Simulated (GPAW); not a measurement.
# A GW chain in GPAW: MgSe (P6_3mc)

How does a plane-wave GW calculation on MgSe (P6_3mc) run from the first input to the gap?

Main program and level: GPAW 26.7.0; LDA and many-body steps on it, plane waves.

Most raw output is cut from this account.

## (1) The structure

The structure is hexagonal, space group P6_3mc (No. 186). The conventional cell has a = 4.221 Å, b = 4.221 Å, c = 6.817 Å, α = 90.00°, β = 90.00°, γ = 120.00°. Nearest to Mg lie 4 Se at 2.57 to 2.58 Å. Nearest to Se lie 4 Mg at 2.57 to 2.58 Å. Farther neighbours and most contacts between anions are not listed.

The cell and positions are those that the Materials Project relaxed with its own functionals (PBE, PBE+U or r2SCAN), kept fixed. This is not the form that MgSe usually takes at ambient conditions.

## (2) Ground state

This step: GPAW 26.7.0; DFT, LDA, plane waves, PAW.

The ground-state density comes first.

The input, run.py:

```python
import json
import numpy as np
from gpaw.mpi import world
from ase import Atoms
from gpaw import GPAW, PW, FermiDirac

atoms = Atoms(['Mg', 'Mg', 'Se', 'Se'],
    cell=[[4.2214672133, 0.0000000000, 0.0000000000],
      [-2.1107336067, 3.6558978480, 0.0000000000],
      [0.0000000000, 0.0000000000, 6.8167178300]],
    scaled_positions=[[0.6666666667, 0.3333333333, 0.4983122400],
      [0.3333333333, 0.6666666667, 0.9983122400],
      [0.6666666667, 0.3333333333, 0.8766877600],
      [0.3333333333, 0.6666666667, 0.3766877600]],
    pbc=(True, True, True))
calc = GPAW(mode=PW(450),
    xc='LDA',
    kpts={'size': (6, 6, 4), 'gamma': True},
    occupations=FermiDirac(0.001),
    nbands=-8,
    convergence={'density': 1e-6, 'bands': -3},
    maxiter=100,
    txt='gs.txt')
atoms.calc = calc
res = {'energy': atoms.get_potential_energy()}
kpts = calc.get_ibz_k_points()
res['kpts'] = kpts
res['eigenvalues'] = [calc.get_eigenvalues(kpt=k) for k in range(len(kpts))]
res['n_electrons'] = calc.get_number_of_electrons()
calc.write('gs.gpw')

if world.rank == 0:
    with open('result.json', 'w') as f:
        json.dump(res, f, default=lambda x: x.tolist())
```

On the command line:

```sh
> mpirun -n 4 gpaw python run.py
```

It took 8.9 s on 4 MPI ranks of Arm Neoverse V1, shared host; peak memory 0.68 GiB.

Numbers from this step:

- total energy: -17.01 eV
- gap: 2.405 eV
- k of the valence top: 0, 0, 0
- k of the conduction bottom: 0, 0, 0
- least direct gap: 2.405 eV

The gap is direct, at Γ.

## (3) Empty states on the mesh, 3×3×2 mesh, 248 bands

The sums over transitions need many empty states on a uniform mesh; this step solves for them.

The input, run.py:

```python
import json
import numpy as np
from gpaw.mpi import world
from gpaw import GPAW

calc = GPAW('gs.gpw').fixed_density(kpts={'size': (3, 3, 2), 'gamma': True},
    parallel={'domain': 1, 'band': 1},
    txt='nscf.txt')
calc.diagonalize_full_hamiltonian(nbands=248)
calc.write('full.gpw', mode='all')
res = {}
kpts = calc.get_ibz_k_points()
res['kpts'] = kpts
res['eigenvalues'] = [calc.get_eigenvalues(kpt=k) for k in range(len(kpts))]
res['n_electrons'] = calc.get_number_of_electrons()

if world.rank == 0:
    with open('result.json', 'w') as f:
        json.dump(res, f, default=lambda x: x.tolist())
```

On the command line:

```sh
> mpirun -n 4 gpaw python run.py
```

Elapsed: 27 s, on 4 MPI ranks; peak memory 2 GiB.

Numbers from this step:

```yaml
gap: 2.405 eV
k_of_the_valence_top: 0, 0, 0
k_of_the_conduction_bottom: 0, 0, 0
least_direct_gap: 2.405 eV
k_points_computed: 6
lowest_point_of_the_top_converged_band_above_the_valence_top: 89.4761 eV
```

On this mesh the gap is 2.405 eV.

## (4) Screening and self-energy, 3×3×2 mesh, 111 bands, screening to 60 eV

G0W0 replaces the xc potential by the self-energy, built once from these orbitals. Only a window of levels is corrected, while the sums run over the empty bands that the input names.

This step: G0W0 on LDA, plane waves, PAW.

The input, run.py:

```python
import json
import numpy as np
from gpaw.mpi import world
from gpaw.response.g0w0 import G0W0

gw = G0W0('full.gpw',
    filename='gw',
    kpts=[0],
    bands=(14, 18),
    ecut=60,
    nbands=111,
    integrate_gamma='WS',
    ppa=True)
gw.calculate()
res = {mode: {k: v for k, v in r.items() if k != 'sigma_eskwn'}
       for mode, r in gw.all_results.items()}

if world.rank == 0:
    with open('result.json', 'w') as f:
        json.dump(res, f, default=lambda x: x.tolist())
```

On the command line:

```sh
> mpirun -n 4 gpaw python run.py
```

Run time: 14 s. Hardware: 4 MPI ranks; peak memory 1.1 GiB.

Numbers from this step:

```
G0W0 gap on the points computed              : 3.738 eV
least direct G0W0 gap on the computed points : 3.738 eV
Z at the valence top                         : 0.7927
Z at the conduction bottom                   : 0.8185
starting gap on the mesh                     : 2.405 eV
k of the valence top                         : 0, 0, 0
k of the conduction bottom                   : 0, 0, 0
```

The gap on the mesh goes from 2.40 eV to 3.74 eV, a correction of +1.33 eV.

Limits: finite bands, cutoff and mesh; no spin-orbit coupling; coarse k mesh. v1 is the top filled band, c1 the lowest empty one. The levels before and after the correction (eV, zero at the valence-band top of each column):

```csv
,conduction bottom,valence top
Kohn-Sham,2.40,0.00
G0W0,3.74,0.00
```

```
           level  energy (eV)
Kohn-Sham   Γ v2       -0.060
Kohn-Sham   Γ v1        0.000
Kohn-Sham   Γ c1        2.405
Kohn-Sham   Γ c2        3.731
     G0W0   Γ v2       -0.109
     G0W0   Γ v1        0.000
     G0W0   Γ c1        3.738
     G0W0   Γ c2        5.064
```

## (5) Where the time went

Times are wall times on 4 MPI ranks of Arm Neoverse V1, shared host, good to a factor of about two.

```csv
step,time,share,memory (GiB)
ground state,8.9 s,18 %,0.68
empty states on the mesh,27 s,54 %,2.0
screening and self-energy,14 s,28 %,1.1
```

## (6) Results

| Item | Value |
| --- | --- |
| LDA gap | 2.40 eV, direct |
| G0W0 gap on the mesh | 3.74 eV |
| GW settings | 3×3×2 mesh, 111 bands, screening to 60 eV, Godby-Needs plasmon pole |
| known limits | not at the basis limit; no spin-orbit coupling; coarse k mesh |

What this shows: G0W0 moves the gap on the mesh from 2.40 eV to 3.74 eV (+1.33 eV), with Z of 0.79 and 0.82 at the edges. Only 1 of the mesh's irreducible points was corrected, so a valley elsewhere could overtake. The dearest step here is «empty states on the mesh». Bands and cutoff are finite, so the gap is not at the basis limit. The miss can reach some tenths of an eV and take either sign; the mesh is an error of its own. These stock PAW sets were not made for GW; the filled d or f shell of Se lies in the frozen core, which bears on start and correction. In the G0W0 run levels were corrected at 1 k point alone, so a gap called «on the mesh» is the least over those, and an edge elsewhere would be missed. The 3×3×2 mesh is coarse for this cell, which bears on the long-range parts of exchange and screening. The many-body steps are scalar-relativistic: spin-orbit coupling is not in them.

[Paths, hosts, dates, memory and timing lines, banners, echoed tables and standing remarks are left out of the program output.]

[Logs are printed without paths, hosts, clocks, repeated set-up lines and the standing remarks that a program may print on its own settings, such as how far it seeks lower states.]

[Runs of the session that timed out or met a known fault of the program may be left out.]

[Hosts, paths, dates, database ids (printed as entryN), source tags and the programs' standing remarks are cut or masked in the printed files.]
